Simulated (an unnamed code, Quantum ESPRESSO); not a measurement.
## KBr (Pm-3m): faulty phonon inputs

What do faulty inputs do to a phonon run on KBr (Pm-3m)?

Main program and level: Quantum ESPRESSO 7.5; DFT LDA, scalar-relativistic, plane waves, PseudoDojo norm-conserving pseudopotentials.

### Step 1. Set-up

The structure is cubic, space group Pm-3m (No. 221). Conventional cell: a = 3.827 Å, b = 3.827 Å, c = 3.827 Å, α = 90.00°, β = 90.00°, γ = 90.00°. Nearest to K lie 8 Br at 3.31 Å. Br has 8 K at 3.31 Å nearest. Farther neighbours and most contacts between anions are not listed.

Coordinates:

```cif
data_structure
_symmetry_space_group_name_H-M 'Pm-3m'
_symmetry_Int_Tables_number 221
_cell_length_a 3.8273
_cell_length_b 3.8273
_cell_length_c 3.8273
_cell_angle_alpha 90.000
_cell_angle_beta 90.000
_cell_angle_gamma 90.000
_cell_volume 56.06
loop_
_atom_site_label
_atom_site_type_symbol
_atom_site_symmetry_multiplicity
_atom_site_Wyckoff_symbol
_atom_site_fract_x
_atom_site_fract_y
_atom_site_fract_z
_atom_site_occupancy
K1 K 1 a 0.00000 0.00000 0.00000 1
Br1 Br 1 b 0.50000 0.50000 0.50000 1
```

### Step 2. Self-consistent run for the response

Perturbation theory inherits every error of the wavefunctions, so the threshold is set near the limit of the arithmetic. With a gap, occupations are fixed, which also allows the response to an electric field.

File scf.in:

```
 &control
    calculation='scf',
    prefix='x',
    outdir='./tmp',
    pseudo_dir='./pseudo',
    tprnfor=.true.,
    tstress=.true.,
 /
 &system
    ibrav=1,
    celldm(1)=7.23259792,
    nat=2,
    ntyp=2,
    ecutwfc=72.0,
    occupations='fixed',
    nbnd=10,
 /
 &electrons
    conv_thr=1.0d-12,
    mixing_beta=0.7,
    electron_maxstep=100,
 /
ATOMIC_SPECIES
 K      39.0983  K.upf
 Br     79.9040  Br.upf
ATOMIC_POSITIONS crystal
 K      0.000000000   0.000000000   0.000000000
 Br     0.500000000   0.500000000   0.500000000
K_POINTS automatic
 6 6 6 0 0 0
```

Launch:

```
$ OMP_NUM_THREADS=1 mpirun -n 4 pw.x -nk 4 -in scf.in > scf.out
```

Log:

```text
[banners, grids, parts of the stress and lines that vanish by symmetry left out]
Program PWSCF v.7.5
     bravais-lattice index     =            1
     lattice parameter (alat)  =       7.2326  a.u.
[...]
kinetic-energy cutoff     =      72.0000  Ry
     charge density cutoff     =     288.0000  Ry
     scf convergence threshold =      1.0E-12
[...]
Exchange-correlation= SLA  PW   NOGX NOGC
                           (   1   4   0   0   0   0   0)
[...]
48 Sym. Ops., with inversion, found
[...]
number of k points=    20
[...]
End of self-consistent calculation
[...]
highest occupied, lowest unoccupied level (ev):     3.5193    7.5528
!    total energy              =     -91.66229505 Ry
[...]
convergence has been achieved in  10 iterations
[...]
atom    1 type  1   force =     0.00000000    0.00000000    0.00000000
     atom    2 type  2   force =     0.00000000    0.00000000    0.00000000
     Total force =     0.000000     Total SCF correction =     0.000000
[...]
total   stress  (Ry/bohr**3)                   (kbar)     P=       -0.06
[...]
XML data file, charge density, pseudopotentials, collected wavefunctions

   JOB DONE.
```

The job ended after 4 s (4 MPI ranks of Arm Neoverse V2, shared host).

Numbers from this step:

```yaml
volume_per_atom: 28.03 Å³
pressure: -0.006000 GPa
gap_on_the_k_mesh: 4.034 eV
```

The cell stands at -0.0060 GPa, close enough for phonons.

### Step 3. Linear response at Γ

At q = 0 one unit cell holds all displacements; symmetry groups them into irreducible representations that are solved one by one. The response to a field gives ε∞ and the Born charges, which polar modes need.

File ph.in:

```
phonons
 &inputph
    prefix='x',
    outdir='./tmp',
    fildyn='g.dyn',
    tr2_ph=1.0d-18,
    epsil=.true.,
 /
0.000000000 0.000000000 0.000000000
```

Launch:

```
$ OMP_NUM_THREADS=1 mpirun -n 4 ph.x -nk 4 -in ph.in > ph.out
```

Log:

```text
[banners, grids, parts of the stress and lines that vanish by symmetry left out]
[banner, memory and clock lines left out]
Program PHONON v.7.5

     ./tmp/x.save/

     IMPORTANT: XC functional enforced from input :
     Exchange-correlation= PW
                           (   1   4   0   0   0   0   0)
     Any further DFT definition will be discarded
     Please, verify this is what you really want

     G-vector sticks info

     Reading collected, re-writing distributed wavefunctions in ./tmp/

     Number and degeneracy of irreps per q-point
       N         xq(1)         xq(2)         xq(3)   N irreps
       1   0.000000000   0.000000000   0.000000000       2
        3   3

     Calculation of q =    0.0000000   0.0000000   0.0000000

     phonons

     bravais-lattice index     =            1
     lattice parameter (alat)  =       7.2326  a.u.
     unit-cell volume          =     378.3406 (a.u.)^3
     number of atoms/cell      =            2
     number of atomic types    =            2
     kinetic-energy cut-off    =      72.0000  Ry
     charge density cut-off    =     288.0000  Ry
     convergence threshold     =      1.0E-18
     beta                      =       0.7000
     number of iterations used =            4
     Exchange-correlation= PW
                           (   1   4   0   0   0   0   0)

     celldm(1)=    7.23260  celldm(2)=    0.00000  celldm(3)=    0.00000
     celldm(4)=    0.00000  celldm(5)=    0.00000  celldm(6)=    0.00000

     crystal axes: (cart. coord. in units of alat)
               a(1) = (  1.0000  0.0000  0.0000 )
               a(2) = (  0.0000  1.0000  0.0000 )
               a(3) = (  0.0000  0.0000  1.0000 )

     reciprocal axes: (cart. coord. in units 2 pi/alat)
               b(1) = (  1.0000  0.0000  0.0000 )
               b(2) = (  0.0000  1.0000  0.0000 )
               b(3) = (  0.0000  0.0000  1.0000 )

     Atoms inside the unit cell:

     Cartesian axes

     site n.  atom      mass           positions (alat units)
        1  K      39.0983   tau(    1) = (    0.00000    0.00000    0.00000  )
        2  Br     79.9040   tau(    2) = (    0.50000    0.50000    0.50000  )

     Computing dynamical matrix for
                    q = (   0.0000000   0.0000000   0.0000000 )

     49 Sym.Ops. (with q -> -q+G )

     G cutoff =  381.6114  (  31343 G-vectors)     FFT grid: ( 40, 40, 40)
     number of k points=    20
                       cart. coord. in units 2pi/alat
        k(    1) = (   0.0000000   0.0000000   0.0000000), wk =   0.0092593
        k(    2) = (   0.0000000   0.0000000   0.1666667), wk =   0.0555556
        k(    3) = (   0.0000000   0.0000000   0.3333333), wk =   0.0555556
        [... further k-points left out ...]

     PseudoPot. # 1 for K  read from file:
     ./pseudo/K.upf
     Pseudo is Norm-conserving + core correction, Zval =  9.0
     Using radial grid of 2170 points,  6 beta functions with:
                l(1) =   0
                l(2) =   0
                l(3) =   1
                l(4) =   1
                l(5) =   2
                l(6) =   2

     PseudoPot. # 2 for Br read from file:
     ./pseudo/Br.upf
     Pseudo is Norm-conserving + core correction, Zval =  7.0
     Using radial grid of 1084 points,  6 beta functions with:
                l(1) =   0
                l(2) =   0
                l(3) =   1
                l(4) =   1
                l(5) =   2
                l(6) =   2

     Mode symmetry, O_h (m-3m)  point group:

     Electric field:
     Dielectric constant
     Born effective charges as d Force / d E

     Atomic displacements:
     There are    2 irreducible representations

     Representation     1      3 modes -  To be done

     Representation     2      3 modes -  To be done

     Alpha used in Ewald sum =   2.8000

     Electric Fields Calculation

      thresh= 1.000E-02 alpha_mix =  0.700 |ddv_scf|^2 =  1.797E-07

      thresh= 4.239E-05 alpha_mix =  0.700 |ddv_scf|^2 =  1.580E-08

      thresh= 1.257E-05 alpha_mix =  0.700 |ddv_scf|^2 =  1.036E-10

      thresh= 1.018E-06 alpha_mix =  0.700 |ddv_scf|^2 =  1.457E-11

      thresh= 3.817E-07 alpha_mix =  0.700 |ddv_scf|^2 =  2.950E-13

      thresh= 5.431E-08 alpha_mix =  0.700 |ddv_scf|^2 =  1.310E-15

      thresh= 3.619E-09 alpha_mix =  0.700 |ddv_scf|^2 =  7.923E-17

      thresh= 8.901E-10 alpha_mix =  0.700 |ddv_scf|^2 =  5.265E-20

     End of electric fields calculation

          Dielectric constant in cartesian axis

          (       3.152470136       0.000000000       0.000000000 )
          (       0.000000000       3.152470136       0.000000000 )
          (       0.000000000       0.000000000       3.152470136 )

          Effective charges (d Force / dE) in cartesian axis without acoustic sum rule applied (asr)

           atom    1  K     Mean Z*:        1.19415
      Ex  (        1.19415        0.00000        0.00000 )
      Ey  (        0.00000        1.19415        0.00000 )
      Ez  (        0.00000        0.00000        1.19415 )
           atom    2  Br    Mean Z*:       -1.20386
      Ex  (       -1.20386        0.00000        0.00000 )
      Ey  (        0.00000       -1.20386        0.00000 )
      Ez  (        0.00000        0.00000       -1.20386 )

          Effective charges Sum: Mean:       -0.00971
             -0.00971        0.00000        0.00000
              0.00000       -0.00971        0.00000
              0.00000        0.00000       -0.00971

          Effective charges (d Force / dE) in cartesian axis with asr applied:
           atom    1  K     Mean Z*:        1.19900
      E*x (        1.19900        0.00000        0.00000 )
      E*y (        0.00000        1.19900        0.00000 )
      E*z (        0.00000        0.00000        1.19900 )
           atom    2  Br    Mean Z*:       -1.19900
      E*x (       -1.19900        0.00000        0.00000 )
      E*y (        0.00000       -1.19900        0.00000 )
      E*z (        0.00000        0.00000       -1.19900 )

     Representation #   1 modes #   1   2   3

     Self-consistent Calculation

      thresh= 1.000E-02 alpha_mix =  0.700 |ddv_scf|^2 =  2.109E-07

      thresh= 4.593E-05 alpha_mix =  0.700 |ddv_scf|^2 =  2.624E-08

      thresh= 1.620E-05 alpha_mix =  0.700 |ddv_scf|^2 =  3.445E-10

      thresh= 1.856E-06 alpha_mix =  0.700 |ddv_scf|^2 =  2.036E-11

      thresh= 4.512E-07 alpha_mix =  0.700 |ddv_scf|^2 =  5.121E-13

      thresh= 7.156E-08 alpha_mix =  0.700 |ddv_scf|^2 =  6.116E-16

[...]
End of self-consistent calculation

     Convergence has been achieved

     Representation #   2 modes #   4   5   6

     Self-consistent Calculation

[...]
thresh= 9.135E-05 alpha_mix =  0.700 |ddv_scf|^2 =  1.583E-07

      thresh= 3.979E-05 alpha_mix =  0.700 |ddv_scf|^2 =  9.884E-10

      thresh= 3.144E-06 alpha_mix =  0.700 |ddv_scf|^2 =  2.633E-11

      thresh= 5.132E-07 alpha_mix =  0.700 |ddv_scf|^2 =  6.786E-13

      thresh= 8.238E-08 alpha_mix =  0.700 |ddv_scf|^2 =  1.746E-15

      thresh= 4.179E-09 alpha_mix =  0.700 |ddv_scf|^2 =  5.593E-17

      thresh= 7.479E-10 alpha_mix =  0.700 |ddv_scf|^2 =  2.963E-20

     End of self-consistent calculation

     Convergence has been achieved

     Number of q in the star =    1
     List of q in the star:
          1   0.000000000   0.000000000   0.000000000

          Dielectric constant in cartesian axis

          (       3.152470136       0.000000000       0.000000000 )
          (       0.000000000       3.152470136       0.000000000 )
          (       0.000000000       0.000000000       3.152470136 )

          Effective charges (d Force / dE) in cartesian axis without acoustic sum rule applied (asr)

           atom    1  K     Mean Z*:        1.19415
      Ex  (        1.19415        0.00000        0.00000 )
      Ey  (        0.00000        1.19415        0.00000 )
      Ez  (        0.00000        0.00000        1.19415 )
           atom    2  Br    Mean Z*:       -1.20386
      Ex  (       -1.20386        0.00000        0.00000 )
      Ey  (        0.00000       -1.20386        0.00000 )
      Ez  (        0.00000        0.00000       -1.20386 )

          Effective charges Sum: Mean:       -0.00971
             -0.00971        0.00000        0.00000
              0.00000       -0.00971        0.00000
              0.00000        0.00000       -0.00971

          Effective charges (d Force / dE) in cartesian axis with asr applied:
           atom    1  K     Mean Z*:        1.19900
      E*x (        1.19900        0.00000        0.00000 )
      E*y (        0.00000        1.19900        0.00000 )
      E*z (        0.00000        0.00000        1.19900 )
           atom    2  Br    Mean Z*:       -1.19900
      E*x (       -1.19900        0.00000        0.00000 )
      E*y (        0.00000       -1.19900        0.00000 )
      E*z (        0.00000        0.00000       -1.19900 )

     Diagonalizing the dynamical matrix

     q = (    0.000000000   0.000000000   0.000000000 )

 **************************************************************************
     freq (    1) =      -0.023714 [THz] =      -0.791003 [cm-1]
     freq (    2) =      -0.023714 [THz] =      -0.791003 [cm-1]
     freq (    3) =      -0.023714 [THz] =      -0.791003 [cm-1]
     freq (    4) =       3.180880 [THz] =     106.102724 [cm-1]
     freq (    5) =       3.180880 [THz] =     106.102724 [cm-1]
     freq (    6) =       3.180880 [THz] =     106.102724 [cm-1]
 **************************************************************************

     Mode symmetry, O_h (m-3m)  point group:

     freq (   1-   3) =         -0.8  [cm-1]   --> T_1u G_15  G_4- I
     freq (   4-   6) =        106.1  [cm-1]   --> T_1u G_15  G_4- I
```

Elapsed: 53 s, on 4 MPI ranks.

Read from the output:

* miss of the charge sum rule: 0.009710 e
* largest acoustic frequency at the zone centre before the sum rule: -0.79 cm⁻¹
* highest optical zone-centre mode (no LO-TO term): 106.1 cm⁻¹
* lowest optical zone-centre mode: 106.1 cm⁻¹
* mean high-frequency dielectric constant: 3.152
* largest Born charge in size (third of the trace): 1.204 e

Born charge (rows field, columns displacement), before the sum rule (e), principal values of the symmetric part by kind of site:

```
atom  atoms with these values    low  middle   high   mean
  K1                        1   1.19    1.19   1.19   1.19
 Br2                        1  -1.20   -1.20  -1.20  -1.20
```

In full for Br2:

```
-1.20  0.00  0.00
 0.00 -1.20  0.00
 0.00  0.00 -1.20
```

High-frequency dielectric tensor:

```
3.15 0.00 0.00
0.00 3.15 0.00
0.00 0.00 3.15
```

The acoustic modes at Γ come out as far as 0.8 cm⁻¹ from zero, where they should vanish, a small numerical error; the Born charges miss their sum rule by 0.0097 e, which is good.

### Step 4. Ground state: a potential file that isn't there

A fault is put into the input on purpose.

Edit scf.in of step 2 so:

```diff
@@ -18,8 +18,8 @@
  &electrons
-    conv_thr=1.0d-12,
+    conv_thr=1.0d-10,
     mixing_beta=0.7,
-    electron_maxstep=100,
+    electron_maxstep=60,
  /
 ATOMIC_SPECIES
- K      39.0983  K.upf
+ K      39.0983  K.UPF
  Br     79.9040  Br.upf
```

Launch:

```
$ OMP_NUM_THREADS=1 mpirun -n 4 pw.x -nk 4 -in scf.in > scf.out
```

Log:

```text
[banner, memory and clock lines left out]
Program PWSCF v.7.5

 %%%%%%%%%%%%%%%%%%%%%%%%%%%%%%%%%%%%%%%%%%%%%%%%%%%%%%%%%%%%%%%%%%%%%%%%%%%%%%
     Error in routine readpp (1):
     file ./pseudo/K.UPF not found
 %%%%%%%%%%%%%%%%%%%%%%%%%%%%%%%%%%%%%%%%%%%%%%%%%%%%%%%%%%%%%%%%%%%%%%%%%%%%%%

     stopping ...
[abort message of the MPI launcher left out]
[abort message of the MPI launcher left out]
```

Elapsed: 0.51 s, on 4 MPI ranks.

The program refused the input: “Error in routine readpp (1): file ./pseudo/K.UPF not found”.

The fault: a potential file that isn't there.

File names are case-sensitive and are looked up in pseudo_dir.

### Step 5. Zone-centre response: no slash after the namelist

A fault is put into the input on purpose.

It starts from a fresh copy of the ground state of step 2.

File ph.in:

```
phonons
 &inputph
    prefix='x',
    outdir='./tmp',
    fildyn='b.dyn',
    tr2_ph=1.0d-18,
    epsil=.true.,
 
0.000000000 0.000000000 0.000000000
```

Launch:

```
$ OMP_NUM_THREADS=1 mpirun -n 4 ph.x -nk 4 -in ph.in > ph.out
```

Log:

```text
[banner, memory and clock lines left out]
Program PHONON v.7.5

 %%%%%%%%%%%%%%%%%%%%%%%%%%%%%%%%%%%%%%%%%%%%%%%%%%%%%%%%%%%%%%%%%%%%%%%%%%%%%%
     Error in routine  read_namelists (1):
      bad line in namelist &inputph: "0.000000000 0.000000000 0.000000000" (error could be in the previous line)
 %%%%%%%%%%%%%%%%%%%%%%%%%%%%%%%%%%%%%%%%%%%%%%%%%%%%%%%%%%%%%%%%%%%%%%%%%%%%%%

     stopping ...
[abort message of the MPI launcher left out]
[abort message of the MPI launcher left out]
```

It took 0.5 s on 4 MPI ranks.

The program refused the input: “Error in routine read_namelists (1): bad line in namelist &inputph: "0.000000000 0.000000000 0.000000000" (error could be in the previous line)”.

The fault: no slash after the namelist.

A Fortran namelist ends with a slash.

### Step 6. Results

```
A potential file that isn't there (pw.x) : refused: Error in routine readpp (1): file ./pseudo/K.UPF not found
No slash after the namelist (ph.x)       : refused: Error in routine read_namelists (1): bad line in namelist &inputph: "0.000000000 0.000000000 0.000000000" (error could be in the previous line)
```

In words: An error message ends the chain for a potential file that isn't there and no slash after the namelist.

[Host names and launcher messages were left out of these logs when they were recorded.]

[Logs are printed without paths, hosts, clocks, repeated set-up lines and the standing remarks that a program may print on its own settings, such as how far it seeks lower states.]

[Hosts, paths, dates, database ids (printed as entryN), source tags and the programs' standing remarks are cut or masked in the printed files.]
